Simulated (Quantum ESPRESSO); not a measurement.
# N (P4_2/mnm): Raman and infrared activity

Aim: Raman and infrared lines of N (P4_2/mnm).

Calculated with Quantum ESPRESSO 8.0 development, patched; DFT LDA, scalar-relativistic, plane waves, PseudoDojo norm-conserving pseudopotentials.

This is a report of a sequence of runs, with most program output left out.

### 1. The starting structure

The structure is tetragonal, space group P4_2/mnm (No. 136). Conventional cell: a = 4.084 Å, b = 4.084 Å, c = 5.346 Å, α = 90.00°, β = 90.00°, γ = 90.00°. N has 1 N at 1.11 Å nearest.

As a file:

```cif
data_structure
_symmetry_space_group_name_H-M 'P4_2/mnm'
_symmetry_Int_Tables_number 136
_cell_length_a 4.0841
_cell_length_b 4.0841
_cell_length_c 5.3459
_cell_angle_alpha 90.000
_cell_angle_beta 90.000
_cell_angle_gamma 90.000
_cell_volume 89.17
loop_
_atom_site_label
_atom_site_type_symbol
_atom_site_symmetry_multiplicity
_atom_site_Wyckoff_symbol
_atom_site_fract_x
_atom_site_fract_y
_atom_site_fract_z
_atom_site_occupancy
N1 N 4 f 0.90428 0.90428 0.00000 1
```

### 2. A probe with smearing

A cheap run with smearing and empty bands tells whether the crystal has a gap, which decides between fixed occupations and smearing later on.

probe.in reads:

```
&control
   calculation = 'scf'
   prefix = 'x'
   outdir = './tmp'
   pseudo_dir = './pseudo'
   tprnfor = .true.
   tstress = .true.
   verbosity = 'high'
/
&system
   ibrav = 6
   celldm(1) = 7.7177586
   celldm(3) = 1.30896967
   nat = 4
   ntyp = 1
   ecutwfc = 84.0
   occupations = 'smearing'
   smearing = 'gaussian'
   degauss = 0.01
/
&electrons
   conv_thr = 1.0d-07
   mixing_beta = 0.7
   electron_maxstep = 100
/
ATOMIC_SPECIES
 N      14.0070  N.upf
ATOMIC_POSITIONS crystal
 N      0.904275200   0.904275200   0.000000000
 N      0.595724800   0.404275200   0.500000000
 N      0.095724800   0.095724800   0.000000000
 N      0.404275200   0.595724800   0.500000000
K_POINTS automatic
 4 4 4 0 0 0
```

Command:

```sh
> OMP_NUM_THREADS=1 mpirun -n 4 pw.x -nk 4 -in probe.in > probe.out
```

The job ended after 5.5 s (4 MPI ranks of Arm Neoverse V1, shared host; 22 s of CPU time).

This step gave:

```yaml
volume_per_atom: 22.29 Å³
pressure: -2.144 GPa
gap_on_the_k_mesh: 6.719 eV
```

A gap of 6.7 eV opens on this mesh, so the crystal is taken as an insulator; the start stands at -2.1 GPa.

### 3. Relaxation

The relaxation runs at a cutoff a fifth above that of the response, since stress converges more slowly with the basis than frequencies do. Forces and stress are brought to rest with tight thresholds.

relax.in reads:

```
&control
   calculation = 'vc-relax'
   prefix = 'x'
   outdir = './tmp'
   pseudo_dir = './pseudo'
   tprnfor = .true.
   tstress = .true.
   forc_conv_thr = 2.0d-05
   etot_conv_thr = 1.0d-07
   nstep = 40
/
&system
   ibrav = 6
   celldm(1) = 7.7177586
   celldm(3) = 1.30896967
   nat = 4
   ntyp = 1
   ecutwfc = 101
   occupations = 'fixed'
   nbnd = 12
/
&electrons
   conv_thr = 1.0d-11
   mixing_beta = 0.7
   electron_maxstep = 100
/
&ions
/
&cell
   press_conv_thr = 0.2
/
ATOMIC_SPECIES
 N      14.0070  N.upf
ATOMIC_POSITIONS crystal
 N      0.904275200   0.904275200   0.000000000
 N      0.595724800   0.404275200   0.500000000
 N      0.095724800   0.095724800   0.000000000
 N      0.404275200   0.595724800   0.500000000
K_POINTS automatic
 6 6 4 0 0 0
```

Command:

```sh
> OMP_NUM_THREADS=1 mpirun -n 4 pw.x -nk 4 -in relax.in > relax.out
```

It took 5.8 min on 4 MPI ranks; 23 min of CPU time.

Relaxation path (22 of 28):

| step | energy less that of the first step (eV) | largest force (eV/Å) | volume (Å³) |
| --- | --- | --- | --- |
| 1 | 0.0000 | 1.1506 | 89.17 |
| 2 | 0.3025 | 7.4950 | 88.20 |
| 4 | -0.0112 | 0.0378 | 88.74 |
| 5 | -0.0127 | 0.0932 | 88.34 |
| 6 | -0.0150 | 0.1397 | 87.73 |
| 7 | -0.0183 | 0.1867 | 86.82 |
| 9 | -0.0305 | 0.3104 | 83.49 |
| 10 | -0.0406 | 0.4137 | 80.58 |
| 11 | -0.0530 | 0.5849 | 76.35 |
| 13 | -0.0649 | 0.7026 | 69.51 |
| 14 | -0.0685 | 0.0042 | 68.69 |
| 15 | -0.0686 | 0.0096 | 68.32 |
| 16 | -0.0686 | 0.0070 | 68.31 |
| 18 | -0.0686 | 0.0066 | 68.30 |
| 19 | -0.0686 | 0.0065 | 68.30 |
| 20 | -0.0687 | 0.0063 | 68.30 |
| 22 | -0.0688 | 0.0058 | 68.28 |
| 23 | -0.0689 | 0.0055 | 68.26 |
| 24 | -0.0690 | 0.0051 | 68.23 |
| 25 | -0.0692 | 0.0045 | 68.21 |
| 27 | -0.0693 | 0.0001 | 68.20 |
| 28 | -0.0688 | 0.0001 | 68.20 |

| conventional cell, symmetrised | before | after | change |
| --- | --- | --- | --- |
| a (Å) | 4.084 | 3.707 | -9.2 % |
| b (Å) | 4.084 | 3.707 | -9.2 % |
| c (Å) | 5.346 | 4.962 | -7.2 % |
| volume (Å³/atom) | 22.29 | 17.05 | -23.5 % |

The atoms that moved most (Å, as changes of fractional coordinates times the final cell):

| atom | dx | dy | dz | length |
| --- | --- | --- | --- | --- |
| N3 | 0.033 | 0.033 | 0.000 | 0.047 |
| N2 | 0.033 | -0.033 | 0.000 | 0.047 |
| N4 | -0.033 | 0.033 | 0.000 | 0.047 |
| N1 | -0.033 | -0.033 | 0.000 | 0.047 |

The relaxed structure:

```
N
1.0
     3.70731    0.00000    0.00000
     0.00000    3.70731    0.00000
     0.00000    0.00000    4.96195
N
4
Cartesian
  3.3193 3.3193 0.0000
  2.2417 1.4656 2.4810
  0.3880 0.3880 0.0000
  1.4656 2.2417 2.4810
```

The last row of the table of steps is pw.x's closing run on a basis chosen anew for the final cell, so its energy can jump.

Numbers from this step:

```yaml
volume_per_atom: 17.05 Å³
pressure: -0.009333 GPa
gap_on_the_k_mesh: 6.091 eV
```

The volume changes by -23.5 % from the cell with which this run began.

### 4. Self-consistent run for the response

Perturbation theory inherits every error of the wavefunctions, so the threshold is set near the limit of the arithmetic. With a gap, occupations are fixed, which also allows the response to an electric field.

scf.in reads:

```
&control
   calculation = 'scf'
   prefix = 'x'
   outdir = './tmp'
   pseudo_dir = './pseudo'
   tprnfor = .true.
   tstress = .true.
/
&system
   ibrav = 6
   celldm(1) = 7.00579403
   celldm(3) = 1.3384258
   nat = 4
   ntyp = 1
   ecutwfc = 84.0
   occupations = 'fixed'
   nbnd = 12
/
&electrons
   conv_thr = 1.0d-12
   mixing_beta = 0.7
   electron_maxstep = 100
/
ATOMIC_SPECIES
 N      14.0070  N.upf
ATOMIC_POSITIONS crystal
 N      0.895339373   0.895339373   0.000000000
 N      0.604660627   0.395339373   0.500000000
 N      0.104660627   0.104660627   0.000000000
 N      0.395339373   0.604660627   0.500000000
K_POINTS automatic
 8 8 4 0 0 0
```

Command:

```sh
> OMP_NUM_THREADS=1 mpirun -n 4 pw.x -nk 4 -in scf.in > scf.out
```

It took 17 s on 4 MPI ranks.

Read from the output:

- pressure: -0.005667 GPa

The cell stands at -0.0057 GPa, close enough for phonons.

### 5. Zone-centre response

At q = 0 one unit cell holds all displacements; symmetry groups them into irreducible representations that are solved one by one. The response to a field gives ε∞ and the Born charges, which polar modes need. Third-order response adds the Raman tensors.

ph.in reads:

```
phonons
&inputph
   prefix = 'x'
   outdir = './tmp'
   fildyn = 'g.dyn'
   tr2_ph = 1.0d-18
   epsil = .true.
   lraman = .true.
   elop = .true.
/
0.000000000000 0.000000000000 0.000000000000
```

Command:

```sh
> OMP_NUM_THREADS=1 mpirun -n 4 ph.x -nk 4 -in ph.in > ph.out
```

The job ended after 21 min (4 MPI ranks).

Read from the output:

```
miss of the charge sum rule                                       : 0 e
largest acoustic frequency at the zone centre before the sum rule : 0.87 cm⁻¹
highest optical zone-centre mode (no LO-TO term)                  : 2367 cm⁻¹
lowest optical zone-centre mode                                   : 54.58 cm⁻¹
mean high-frequency dielectric constant                           : 1.864
```

Born charge (rows field, columns displacement), before the sum rule (e), principal values of the symmetric part by kind of site:

| atom | atoms with these values | low | middle | high | mean |
| --- | --- | --- | --- | --- | --- |
| N1 | 4 | -0.0037 | 0.0000 | 0.0037 | 0.0000 |

In full for N1:

```
0.0000 0.0037 0.0000
0.0037 0.0000 0.0000
0.0000 0.0000 0.0000
```

High-frequency dielectric tensor:

```
1.93 0.00 0.00
0.00 1.93 0.00
0.00 0.00 1.73
```

The acoustic modes at Γ come out as far as 0.9 cm⁻¹ from zero, where they should vanish, a small numerical error; the Born charges miss their sum rule by 0 e, which is good.

### 6. Zone-centre analysis

A rigid shift of the crystal must cost nothing, but grids and finite bases break this; the acoustic sum rule is imposed before the matrix is diagonalised again.

dynmat.in reads:

```
&input
   fildyn = 'g.dyn'
   asr = 'crystal'
   fileig = 'dynmat.eig'
   lperm = .true.
/
```

Command:

```sh
> dynmat.x -in dynmat.in > dynmat.out
```

Elapsed: 0.47 s, on 1 thread.

Unit eigenvectors of the mass-weighted matrix after the sum rule; no LO-TO term. Modes at Γ:

| mode | frequency (cm⁻¹) |
| --- | --- |
| 1 | 0.0 |
| 2 | 0.0 |
| 3 | 0.0 |
| 4 | 54.6 |
| 5 | 54.6 |
| 6 | 64.9 |
| 7 | 64.9 |
| 8 | 116.9 |
| 9 | 141.2 |
| 10 | 149.0 |
| 11 | 2364.6 |
| 12 | 2367.3 |

Displacements in mode 4 (54.6 cm⁻¹), the largest set to 1:
```
N1   0.00  0.00  0.00
N2   0.00  0.00  1.00
N3   0.00  0.00  0.00
N4   0.00  0.00 -1.00
```

Displacements in mode 7 (64.9 cm⁻¹), the largest set to 1:
```
N1  -0.21  1.00  0.00
N2   0.21 -1.00  0.00
N3  -0.21  1.00  0.00
N4   0.21 -1.00  0.00
```

Degenerate modes summed. Lines of the Raman spectrum (strongest = 100):

| position (cm⁻¹) | lines merged | Raman activity, relative |
| --- | --- | --- |
| 55 | 2 | 2.6 |
| 65 | 2 | 0.0 |
| 117 | 1 | 0.0 |
| 141 | 1 | 6.1 |
| 149 | 1 | 0.0 |
| 2365 | 1 | 100 |
| 2367 | 1 | 12 |

The rule moves no optical mode by more than 0.1 cm⁻¹.

### 7. Sum rules set otherwise (asr no)

Without the rule the raw error of the acoustic modes shows.

dynmat.in reads:

```
&input
   fildyn = 'g.dyn'
   asr = 'no'
   fileig = 'dynmat.eig'
   lperm = .true.
/
```

Command:

```sh
> dynmat.x -in dynmat.in > dynmat.out
```

Run time: 0.46 s. Hardware: 1 thread.

Zone-centre frequencies as printed; negative means imaginary. Modes:

| mode | frequency (cm⁻¹) |
| --- | --- |
| 1 | 0.56 |
| 2 | 0.56 |
| 3 | 0.87 |
| 4 | 54.58 |
| 5 | 54.58 |
| 6 | 64.88 |
| 7 | 64.88 |
| 8 | 116.9 |
| 9 | 141.2 |
| 10 | 149 |
| 11 | 2365 |
| 12 | 2367 |

Against the first rule no mode moves by more than 0.9 cm⁻¹.

### 8. Sum rules set otherwise: a sum rule for molecules or wires on a crystal

This rule also removes rotations, which suits molecules and not a crystal; it is tried to see the harm.

dynmat.in reads:

```
&input
   fildyn = 'g.dyn'
   asr = 'zero-dim'
   fileig = 'dynmat.eig'
   lperm = .true.
/
```

Command:

```sh
> dynmat.x -in dynmat.in > dynmat.out
```

Elapsed: 0.48 s, on 1 thread.

The run ended normally, but on settings that are not sound.

The fault: a sum rule for molecules or wires on a crystal; 3 optical modes are projected out to zero frequency, as if they were rotations.

For a crystal the rule has to be 'simple' or 'crystal'.

Zone-centre frequencies as printed; negative means imaginary. Modes:

| mode | frequency (cm⁻¹) |
| --- | --- |
| 1 | 0 |
| 2 | 0 |
| 3 | 0 |
| 4 | 0 |
| 5 | 0 |
| 6 | 0 |
| 7 | 55.58 |
| 8 | 60.79 |
| 9 | 116.9 |
| 10 | 147.1 |
| 11 | 2365 |
| 12 | 2367 |

### 9. Results

```
space group after relaxation                                           : P4_2/mnm
volume per atom                                                        : 17.0 Å³
gap on the k-mesh                                                      : 6.09 eV
highest optical zone-centre mode (no LO-TO term)                       : 2367 cm⁻¹
lowest optical zone-centre mode                                        : 54.6 cm⁻¹
mean high-frequency dielectric constant                                : 1.86
imaginary optical modes at the zone centre (no q mesh in this session) : none
```

What this shows: The largest Raman activity of N (P4_2/mnm) lies at 2365 cm⁻¹. At the LDA level the optical modes of N (P4_2/mnm) at the zone centre run from 55 to 2367 cm⁻¹. Of the 9 optical modes, 5 are Raman active alone, 2 are infrared active alone and 2 are silent; inversion symmetry keeps the two sets apart. These are harmonic frequencies at zero temperature: anharmonic shifts and linewidths and thermal expansion are left out. The build is a development version in which the Raman tensors of release 7.5 are mended; dynmat.x leaves out the electro-optic term of LO lines. The structure comes from a database and need not be the phase that is stable at ambient conditions.

[Host names and launcher messages were left out of these logs when they were recorded.]

[Logs are printed without paths, hosts, clocks, repeated set-up lines and the standing remarks that a program may print on its own settings, such as how far it seeks lower states.]

[Hosts, paths, dates, database ids (printed as entryN), source tags and the programs' standing remarks are cut or masked in the printed files.]
